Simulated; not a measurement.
## Monolayer Bi2TeSe2: surface electronic structure

Wanted: the bands by layer, the work function or ionisation potential, and valence spectra of monolayer Bi2TeSe2.

Method: DFT, PBEsol, plane-wave PAW, default files, scalar-relativistic, in the first sound run; inputs show where later runs differ.

### Step 1. The structure

The cell holds 5 atoms: 2 Se, 2 Bi and 1 Te. Its edges and angles: a = 4.183 Å, b = 4.183 Å, c = 22.094 Å, α = 90.0°, β = 90.0°, γ = 120.0°. It derives from Bi2TeSe2. How the cell was made: sheets cut from a layered crystal; 1 sheet. Regions: L1, 1 atom (1 Se); L2, 1 atom (1 Bi); L3, 1 atom (1 Te); rest, 2 atoms (1 Bi and 1 Se). Vacuum lies along c.

### Step 2. Relaxation

Levels and vacuum steps follow bond lengths, so the atoms are relaxed first. A dispersion term is on.

input.yaml

```yaml
crystal:
  lattice:
    - [4.183, 0.0, 0.0]
    - [-2.0915, 3.622584264, 0.0]
    - [0.0, 0.0, 22.0938882666]
  atoms:
    - { symbol: Se, position: [0.333333333, 0.666666667, 0.660539607] }
    - { symbol: Bi, position: [0.0, 0.0, 0.585360298] }
    - { symbol: Te, position: [0.666666667, 0.333333333, 0.5] }
    - { symbol: Bi, position: [0.333333333, 0.666666667, 0.414639702] }
    - { symbol: Se, position: [0.0, 0.0, 0.339460393] }
kpoints:
  mp_grid: { grid: [6, 6, 1] }
scf:
  occupations: { method: fermi_dirac, width: 0.02 }
  n_extra_bands: 8
hamiltonian:
  xc: pbesol
  pseudopotentials: { kind: paw }
  dispersion: d3bj
output:
  forces: true
  write_potential: true
  volumetric_format: []
relax:
  f_tol: 0.03
  max_steps: 45
  cell: { fix: [c, alpha, beta] }
```

Launch:

```console
$ dft run input.yaml --threads 4 --pin off --max-ram 12288MiB --backend cpu --events-out ev --progress --plain --runs-dir out
```

Numbers of over 12 decimals in the logs are rounded to 6 here.

Log:

```text
scf.n_extra_bands = 8 over 39 filled bands (N_el = 78.0): the run solves 47 bands
Engine: dft, x86_64-unknown-linux-gnu
Pseudopotentials: kind: paw
Pseudopotential: Se, paw, valence charge 16, recommended cutoff 420 eV (normal), Se.paw
Pseudopotential: Bi, paw, valence charge 15, recommended cutoff 420 eV (normal), Bi.paw
Pseudopotential: Te, paw, valence charge 16, recommended cutoff 420 eV (normal), Te.paw
Functional definition: PBEsol
  exchange = pbesol_x
  correlation = pbesol_c
Crystal: 5 atoms, lattice volume = 334.795 Å³
Basis set: ecut = 420 eV, 6439 PW (Γ), exchange–correlation on 60×60×300 points (8 copies of the dense FFT grid, shifted against one another)
Bands: 47, of which v1, the nominal top of the filled ones, is band 39 counted from 1 (38 counted from 0)
Symmetry: 12 space group operations
Space group: P-3m1 (ITA 164), of the structure as read, at distance tolerance 6.9e-5 Å
k-points: 7 of 36
Non-local potential: Se, projectors of the file, l = 0: 2, l = 1: 2, l = 2: 3, l = 3: 1
Non-local potential: Bi, projectors of the file, l = 0: 2, l = 1: 2, l = 2: 2, l = 3: 2
Non-local potential: Te, projectors of the file, l = 0: 2, l = 1: 2, l = 2: 2, l = 3: 2
PAW form: soft (Blöchl's): semilocal exchange-correlation on the pseudo side does not see the compensation charge
PAW frozen core: Se, regenerated for the run's functional, and the local potential with it (the file was generated under x = pbe(κ = 0.804, μ = 0.219515), c = pbe(β = 0.066725))
PAW frozen core: Bi, regenerated for the run's functional, and the local potential with it (the file was generated under x = pbe(κ = 0.804, μ = 0.219515), c = pbe(β = 0.066725))
PAW frozen core: Te, regenerated for the run's functional, and the local potential with it (the file was generated under x = pbe(κ = 0.804, μ = 0.219515), c = pbe(β = 0.066725))
PAW one-centre angular grid: Se, 590 points (default); XC on 64 Gauss nodes
PAW one-centre angular grid: Bi, 590 points (default); XC on 64 Gauss nodes
PAW one-centre angular grid: Te, 590 points (default); XC on 64 Gauss nodes
Initial density: superposition of atomic densities (neutral atoms: chi_scale 0, normalization atom), corrected by the library's trained network
Initial wavefunctions: pseudopotential atomic-orbital guess
Functional: x = pbesol(κ = 0.804, μ = 0.123457), c = pbesol(β = 0.046)
SCF iter   1: F=—  HF=-42236.520311 eV  |F-HF|=—  |Δ(HF+E_count)|=         —  Δρ=1.81e-3  dr2=2.66e-2  ethr=1.77e-3  ⟨swp⟩=12.1  Hψ=1649  notcnv=0
preconditioner: auto → Resta (q_TF=auto, 2.140 Å⁻¹)  ε∞=2.4  [insulator: Δε(μ)=0.991 eV  Ē_g=9.025 eV  σ=0.020 eV  W_gap=1.00  n_scr=68 (ndim 8)  ℏωp=10.7 eV  f_vac=0.551  D(μ)=0.00/eV (n_scr^D=0)  ε∞_Penn≈2.4  vacuum switching on, ρ_ref=5.9e-3 e/Å³]
SCF iter   2: F=—  HF=-42236.516786 eV  |F-HF|=—  |Δ(HF+E_count)|=   3.53e-3  Δρ=9.11e-4  dr2=1.17e-2  ethr=3.41e-5  ⟨swp⟩=3.3  Hψ=564  notcnv=0  defer=14
SCF iter   3: F=—  HF=-42236.516206 eV  |F-HF|=—  |Δ(HF+E_count)|=   5.80e-4  Δρ=5.77e-4  dr2=5.47e-3  ethr=1.50e-5  ⟨swp⟩=2.9  Hψ=419  notcnv=0  defer=14
SCF iter   4: F=—  HF=-42236.515829 eV  |F-HF|=—  |Δ(HF+E_count)|=   3.77e-4  Δρ=2.49e-4  dr2=5.31e-4  ethr=7.01e-6  ⟨swp⟩=1.4  Hψ=319  notcnv=0  defer=14
SCF iter   5: F=—  HF=-42236.515880 eV  |F-HF|=—  |Δ(HF+E_count)|=   5.09e-5  Δρ=7.55e-5  dr2=2.48e-5  ethr=6.80e-7  ⟨swp⟩=1.9  Hψ=353  notcnv=0  defer=14
SCF iter   6: F=—  HF=-42236.515659 eV  |F-HF|=—  |Δ(HF+E_count)|=   2.20e-4  Δρ=1.35e-5  dr2=1.59e-6  ethr=3.18e-8  ⟨swp⟩=2.0  Hψ=411  notcnv=0  defer=14
SCF iter   7: F=-42236.515660 eV  HF=-42236.515660 eV  |F-HF|=1.62e-8  |Δ(HF+E_count)|=   7.09e-7  Δρ=2.65e-6  dr2=3.86e-8  ethr=1.28e-10  ⟨swp⟩=9.6  Hψ=2744  notcnv=0
SCF 1 converged in 7 iterations: F = -42236.515660 eV  dr2 = 3.86e-8
  greatest PAW one-centre occupation: 1.000 electrons in one spin orbital (limit 2), on the Se atom at site 4 (counted from 0), in its partial waves of l = 2
relax step   1: F+E_penalty+E_count = -42236.51566008 eV  Δ(F+E_penalty+E_count) = +0.000e0 eV  max|allowed force component| = 1.801e0 eV/Å  Δτ_max = 0.0000 Å  P = +0.015 GPa  Ω = 334.795 Å³  fix = [c, alpha, beta]  reactions: c +0.452 GPa  (7 SCF iters, dr2 threshold 1.00e-7 eV, accepted)
Crystal: 5 atoms, lattice volume = 336.064 Å³
Basis set: ecut = 420 eV, 6487 PW (Γ), exchange–correlation on 60×60×300 points (8 copies of the dense FFT grid, shifted against one another)
Initial density: handed on by an earlier stage of this run
Initial wavefunctions: those handed on with the density
iter 1 solved again at ethr=8.55e-4 eV; its pass at ethr=3.10e-3 eV (dr2=6.67e-1 eV) is discarded
SCF iter   1: F=—  HF=-42236.881228 eV  |F-HF|=—  |Δ(HF+E_count)|=         —  Δρ=4.49e-3  dr2=6.69e-1  ethr=8.55e-4  ⟨swp⟩=1.4  Hψ=1445  notcnv=0
preconditioner: auto → Resta (q_TF=auto, 2.139 Å⁻¹)  ε∞=2.4  [insulator: Δε(μ)=1.040 eV  Ē_g=9.145 eV  σ=0.020 eV  W_gap=1.00  n_scr=68 (ndim 8)  ℏωp=10.7 eV  f_vac=0.551  D(μ)=0.00/eV (n_scr^D=0)  ε∞_Penn≈2.4  vacuum switching on, ρ_ref=6.1e-3 e/Å³]
SCF iter   2: F=—  HF=-42236.837514 eV  |F-HF|=—  |Δ(HF+E_count)|=   4.37e-2  Δρ=5.41e-3  dr2=4.77e-1  ethr=8.55e-4  ⟨swp⟩=4.0  Hψ=563  notcnv=0  defer=2
SCF iter   3: F=—  HF=-42236.780447 eV  |F-HF|=—  |Δ(HF+E_count)|=   5.71e-2  Δρ=1.76e-3  dr2=2.11e-2  ethr=6.12e-4  ⟨swp⟩=3.0  Hψ=466  notcnv=0  defer=10
SCF iter   4: F=—  HF=-42236.776345 eV  |F-HF|=—  |Δ(HF+E_count)|=   4.10e-3  Δρ=5.34e-4  dr2=1.10e-3  ethr=2.71e-5  ⟨swp⟩=2.7  Hψ=446  notcnv=0  defer=13
SCF iter   5: F=—  HF=-42236.776429 eV  |F-HF|=—  |Δ(HF+E_count)|=   8.36e-5  Δρ=1.58e-4  dr2=7.65e-5  ethr=1.41e-6  ⟨swp⟩=2.4  Hψ=590  notcnv=0  defer=13
SCF iter   6: F=—  HF=-42236.776255 eV  |F-HF|=—  |Δ(HF+E_count)|=   1.74e-4  Δρ=4.19e-5  dr2=6.64e-6  ethr=9.81e-8  ⟨swp⟩=2.0  Hψ=588  notcnv=0  defer=13
SCF iter   7: F=-42236.776262 eV  HF=-42236.776261 eV  |F-HF|=6.45e-7  |Δ(HF+E_count)|=   5.79e-6  Δρ=1.20e-5  dr2=4.64e-7  ethr=6.41e-10  ⟨swp⟩=10.0  Hψ=2705  notcnv=0
SCF 2 converged in 7 iterations: F = -42236.776262 eV  dr2 = 4.64e-7
relax step   2: F+E_penalty+E_count = -42236.77626167 eV  Δ(F+E_penalty+E_count) = -2.606e-1 eV  max|allowed force component| = 5.244e-1 eV/Å  Δτ_max = 0.1948 Å  P = +0.326 GPa  Ω = 336.064 Å³  energy of the carried Pulay correction = -8.876e-5 eV  fix = [c, alpha, beta]  reactions: c +0.755 GPa  (7 SCF iters, dr2 threshold 5.00e-7 eV, accepted)
Crystal: 5 atoms, lattice volume = 327.760 Å³
Basis set: ecut = 420 eV, 6325 PW (Γ), exchange–correlation on 60×60×300 points (8 copies of the dense FFT grid, shifted against one another)
iter 1 solved again at ethr=3.61e-5 eV; its pass at ethr=3.10e-3 eV (dr2=2.82e-2 eV) is discarded
SCF iter   1: F=—  HF=-42236.839800 eV  |F-HF|=—  |Δ(HF+E_count)|=         —  Δρ=2.56e-3  dr2=2.82e-2  ethr=3.61e-5  ⟨swp⟩=3.4  Hψ=1707  notcnv=0
preconditioner: auto → Resta (q_TF=auto, 2.148 Å⁻¹)  ε∞=2.4  [insulator: Δε(μ)=1.224 eV  Ē_g=9.033 eV  σ=0.020 eV  W_gap=1.00  n_scr=68 (ndim 8)  ℏωp=10.9 eV  f_vac=0.537  D(μ)=0.00/eV (n_scr^D=0)  ε∞_Penn≈2.4  vacuum switching on, ρ_ref=5.9e-3 e/Å³]
SCF iter   2: F=—  HF=-42236.835749 eV  |F-HF|=—  |Δ(HF+E_count)|=   4.05e-3  Δρ=1.37e-3  dr2=1.32e-2  ethr=3.61e-5  ⟨swp⟩=3.1  Hψ=463  notcnv=0
SCF iter   3: F=—  HF=-42236.835095 eV  |F-HF|=—  |Δ(HF+E_count)|=   6.54e-4  Δρ=9.23e-4  dr2=1.16e-2  ethr=1.70e-5  ⟨swp⟩=3.3  Hψ=478  notcnv=0
SCF iter   4: F=—  HF=-42236.833825 eV  |F-HF|=—  |Δ(HF+E_count)|=   1.27e-3  Δρ=1.75e-4  dr2=1.03e-4  ethr=1.49e-5  ⟨swp⟩=2.3  Hψ=398  notcnv=0  defer=1
SCF iter   5: F=—  HF=-42236.833636 eV  |F-HF|=—  |Δ(HF+E_count)|=   1.88e-4  Δρ=6.94e-5  dr2=1.46e-5  ethr=1.32e-7  ⟨swp⟩=2.3  Hψ=512  notcnv=0  defer=1
SCF iter   6: F=—  HF=-42236.833641 eV  |F-HF|=—  |Δ(HF+E_count)|=   4.33e-6  Δρ=1.15e-5  dr2=6.53e-7  ethr=1.87e-8  ⟨swp⟩=2.0  Hψ=598  notcnv=0  defer=1
SCF iter   7: F=-42236.833641 eV  HF=-42236.833641 eV  |F-HF|=2.17e-7  |Δ(HF+E_count)|=   5.71e-7  Δρ=5.31e-6  dr2=1.16e-7  ethr=6.41e-10  ⟨swp⟩=11.0  Hψ=2605  notcnv=0
SCF 3 converged in 7 iterations: F = -42236.833641 eV  dr2 = 1.16e-7
relax step   3: F+E_penalty+E_count = -42236.83364146 eV  Δ(F+E_penalty+E_count) = -5.738e-2 eV  max|allowed force component| = 6.532e-2 eV/Å  Δτ_max = 0.1550 Å  P = -0.243 GPa  Ω = 327.760 Å³  energy of the carried Pulay correction = +4.980e-4 eV  fix = [c, alpha, beta]  reactions: c -0.295 GPa  (7 SCF iters, dr2 threshold 5.00e-7 eV, accepted)
[...]
relax step   4: F+E_penalty+E_count = -42236.83606339 eV  Δ(F+E_penalty+E_count) = -2.422e-3 eV  max|allowed force component| = 9.539e-3 eV/Å  Δτ_max = 0.0194 Å  P = -0.055 GPa  Ω = 327.135 Å³  energy of the carried Pulay correction = +5.428e-4 eV  fix = [c, alpha, beta]  reactions: c -0.048 GPa  (6 SCF iters, dr2 threshold 2.67e-7 eV, accepted)
[...]
relax step   5: F+E_penalty+E_count = -42236.83621536 eV  Δ(F+E_penalty+E_count) = -1.520e-4 eV  max|allowed force component| = 1.705e-3 eV/Å  Δτ_max = 0.0010 Å  P = -0.011 GPa  Ω = 326.625 Å³  energy of the carried Pulay correction = +5.794e-4 eV  fix = [c, alpha, beta]  reactions: c -0.011 GPa  (5 SCF iters, dr2 threshold 8.60e-9 eV, accepted)
Initial wavefunctions: pseudopotential atomic-orbital guess (no wavefunctions were taken with the density)
iter 1 solved again at ethr=2.11e-7 eV; its pass at ethr=3.10e-3 eV (dr2=1.64e-4 eV) is discarded
SCF iter   1: F=—  HF=-42236.835611 eV  |F-HF|=—  |Δ(HF+E_count)|=         —  Δρ=1.81e-5  dr2=2.09e-7  ethr=2.11e-7  ⟨swp⟩=4.0  Hψ=2559  notcnv=0
SCF iter   2: F=—  HF=-42236.835635 eV  |F-HF|=—  |Δ(HF+E_count)|=   2.48e-5  Δρ=8.54e-6  dr2=4.20e-8  ethr=2.68e-10  ⟨swp⟩=3.1  Hψ=802  notcnv=0
SCF iter   3: F=—  HF=-42236.835635 eV  |F-HF|=—  |Δ(HF+E_count)|=   3.37e-8  Δρ=1.87e-6  dr2=9.09e-9  ethr=5.39e-11  ⟨swp⟩=2.0  Hψ=521  notcnv=0
SCF iter   4: F=—  HF=-42236.835635 eV  |F-HF|=—  |Δ(HF+E_count)|=   2.38e-9  Δρ=9.00e-7  dr2=1.46e-8  ethr=1.17e-11  ⟨swp⟩=3.0  Hψ=590  notcnv=0
SCF iter   5: F=—  HF=-42236.835635 eV  |F-HF|=—  |Δ(HF+E_count)|=   1.29e-9  Δρ=3.61e-7  dr2=1.85e-9  ethr=1.17e-11  ⟨swp⟩=1.0  Hψ=329  notcnv=0
SCF iter   6: F=—  HF=-42236.835635 eV  |F-HF|=—  |Δ(HF+E_count)|=  1.16e-10  Δρ=9.05e-8  dr2=1.15e-10  ethr=2.37e-12  ⟨swp⟩=1.3  Hψ=331  notcnv=0
SCF iter   7: F=-42236.835635 eV  HF=-42236.835635 eV  |F-HF|=1.46e-11  |Δ(HF+E_count)|=  4.37e-11  Δρ=1.47e-8  dr2=1.38e-12  ethr=1.00e-12  ⟨swp⟩=7.6  Hψ=1651  notcnv=0
SCF 6 converged in 7 iterations: F = -42236.835635 eV  dr2 = 1.38e-12
relax step   6: F+E_penalty+E_count = -42236.83563538 eV  Δ(F+E_penalty+E_count) = +5.800e-4 eV  max|allowed force component| = 1.659e-3 eV/Å  Δτ_max = 0.0000 Å  P = -0.011 GPa  Ω = 326.625 Å³  fix = [c, alpha, beta]  reactions: c -0.011 GPa  stress off target by 1.08e-2 GPa on what of the cell is left free  SCF on the basis re-selected at this cell (its energy is not comparable with the rows above)  (7 SCF iters)
basis re-selected at this cell: Δ(F+E_penalty+E_count) = +5.800e-4 eV, ΔP = +0.000 GPa vs the last step (what re-selecting the basis moved, of the pressure what is left beyond the Pulay correction that the steps carried, after the strain that the cell walked since its last selection, with what the two solves' SCF thresholds leave and, on support functions, any second-order correction that the steps lacked; it is no m [...]
WARN: The output density's exchange-correlation potential varies sharply where the density is thin. Do not read a vacuum level from v_tot or v_xc, or from such a field of the output density. On a cell that repeats whose density bears no net charge and no dipole along the vacuum's axis use v_es (v_loc + v_h of the components); under efield.dipole_correction with no amplitude use v_es + v_field, which holds any externa [...]
SCF converged after 7 iterations
Free energy (F): -42236.835635 eV
Harris-Foulkes:  -42236.835635 eV  (|F-HF|=1.46e-11)
Internal energy: -42236.835635 eV  (E = F + TS)
E sigma→0 (E₀):  -42236.835635 eV
Fermi energy:    1.360880 eV
--- Per-component energies (eV) ---
  E_band       = -1834.059190
  E_kinetic    = 1022.355320
  E_local      = -54551.604649  (includes V_loc(G=0)·N_el)
  E_nonlocal   = -365.326829
  E_hartree    = 26584.971819
  E_xc         = -632.164245
  E_vxc        = -590.275362  (∫ρ·V_xc dr)
  E_paw        = -29338.879281  (= ΣΔE_a)
  E_vpaw       = -519.149087  (= ΣTr[D̂ρ^β])
  E_aug_tail   = -0.002257  (compensation charges beyond the density's cutoff)
  E_ewald      = 15042.807933
  E_disp       = -1.564668  (pairwise vdW)
  E_core_change = 2.571221  (= ΣΔE_core)
  E_smearing   = -0.000000  (= −TS)
  E_closure    = -0.000000  (closes the sum)
  Σ components = -42236.835635   (vs F -42236.835635, Δ=0.00e0)
--- Forces (eV/Å), atoms counted from 1 ---
  atom   1  Se    -0.00000000    -0.00000000    -0.00123280
  atom   2  Bi     0.00000000     0.00000000     0.00165915
  atom   3  Te     0.00000000     0.00000000     0.00000000
  atom   4  Bi    -0.00000000    -0.00000000    -0.00165915
  atom   5  Se     0.00000000     0.00000000     0.00123280
  max |Σ_I F_I| component: 4.63e-18 eV/Å
--- Stress (GPa, compression-positive) ---
       -0.010797       0.000000      -0.000000
        0.000000      -0.010797      -0.000000
       -0.000000      -0.000000      -0.010528
  P = ⅓ Tr σ = -0.0107 GPa (-0.107 kbar)
--- Band table (eV; the first three rows and the last of 7) ---
  k-point 0: bands = [... 35 lower, -0.0076, 0.2676, 0.6043, 0.6043, 1.9604, 2.7576, 2.7576, 3.5498, ... 4 higher]
  k-point 1: bands = [... 35 lower, -0.5909, 0.4183, 0.5332, 0.7253, 2.3136, 3.0340, 3.0984, 3.7689, ... 4 higher]
  k-point 2: bands = [... 35 lower, -0.8473, -0.3666, 0.2904, 0.3622, 2.3823, 3.3521, 3.3660, 4.3357, ... 4 higher]
  k-point 6: bands = [... 35 lower, -1.7840, -0.5456, 0.2671, 0.2671, 2.9822, 3.5059, 3.5059, 5.2719, ... 4 higher]
--- Relaxed structure (5 steps of the walk, 5 accepted, 1 SCFs on fresh bases) ---
  F+E_penalty+E_count = -42236.83563538 eV   max|allowed force component| = 1.659e-3 eV/Å   (the final SCF, on the basis selected at the relaxed cell)
  cell:  # Å, volume = 326.6249 Å³
    - [4.131648, 0, 0]
    - [-2.065824, 3.578112, 0]
    - [0, 0, 22.0938882666]
  atoms:
    - { symbol: Se, position: [0.333333, 0.666667, 0.664818] }
    - { symbol: Bi, position: [2.3261478539800277e-17, -1.7393494072967975e-17, 0.595120] }
    - { symbol: Te, position: [0.666667, 0.333333, 0.5] }
    - { symbol: Bi, position: [0.333333, 0.666667, 0.404880] }
    - { symbol: Se, position: [1.375613679487509e-17, -1.7393494072967966e-17, 0.335182] }
```

The job ended after 12 s (4 threads of Intel Xeon Platinum 8259CL at 2.50GHz (Skylake/Cascade Lake), shared host; peak memory 0.92 GiB; 43 s of CPU time).

Step by step:

```
step  energy less that of the first step (eV)  largest force component (eV/Å)  pressure (GPa)  volume (Å³)
   1                                   0.0000                          1.8009            0.01       334.79
   2                                  -0.2606                          0.5244            0.33       336.06
   3                                  -0.3180                          0.0653           -0.24       327.76
   4                                  -0.3204                          0.0095           -0.06       327.13
   5                                  -0.3206                          0.0017           -0.01       326.62
  6*                                  -0.3200                          0.0017           -0.01       326.62
```

Relaxation steps marked * repeat the geometry before them on a plane-wave basis chosen anew for their cell, so energy and pressure can jump there.

Forces are held to the 12 operations that the run works with; a distortion that breaks them can't arise in this run.

```
cell as run  before  after  change
      a (Å)   4.183  4.132  -1.2 %
      b (Å)   4.183  4.132  -1.2 %
```

The atoms that moved most (Å, along periodic axes as changes of fractional coordinates times the final cell, across vacuum about the mean position):

| atom | dx | dy | dz | length |
| --- | --- | --- | --- | --- |
| Bi4 | 0.000 | 0.000 | -0.216 | 0.216 |
| Bi2 | 0.000 | 0.000 | 0.216 | 0.216 |
| Se1 | 0.000 | 0.000 | 0.095 | 0.095 |
| Se5 | 0.000 | 0.000 | -0.095 | 0.095 |

Final coordinates:

```xyz
5
Lattice="4.1316 0.0000 0.0000 -2.0658 3.5781 0.0000 0.0000 0.0000 22.0939" Properties=species:S:1:pos:R:3
Se    0.0000    2.3854   14.6884
Bi    0.0000    0.0000   13.1485
Te    2.0658    1.1927   11.0469
Bi    0.0000    2.3854    8.9454
Se    0.0000    0.0000    7.4055
```

This step gave:

| Quantity | Value |
| --- | --- |
| free energy | -42236.8356 eV |
| Fermi energy | 1.361 eV |
| symmetry operations | 12 |
| pressure | -0.01071 GPa |
| gap on the k-mesh | 1.235 eV |
| ionisation potential, upper face | 5.883 eV |
| upper vacuum level less the lowest empty level (Kohn–Sham affinity) | 4.647 eV |
| ionisation potential, lower face | 5.883 eV |

The relaxation ends with a largest force component of 0.0017 eV/Å.

[end of part 1 of 3]

[Logs are printed without paths, hosts, clocks, repeated set-up lines and the standing remarks that a program may print on its own settings, such as how far it seeks lower states.]

[Hosts, paths, dates, database ids (printed as entryN), source tags and the programs' standing remarks are cut or masked in the printed files.]

[Maps of the electrostatic potential energy from the program leave out the sawtooth potential of an applied field or a dipole correction, so their vacuum need not be flat; work functions include it.]
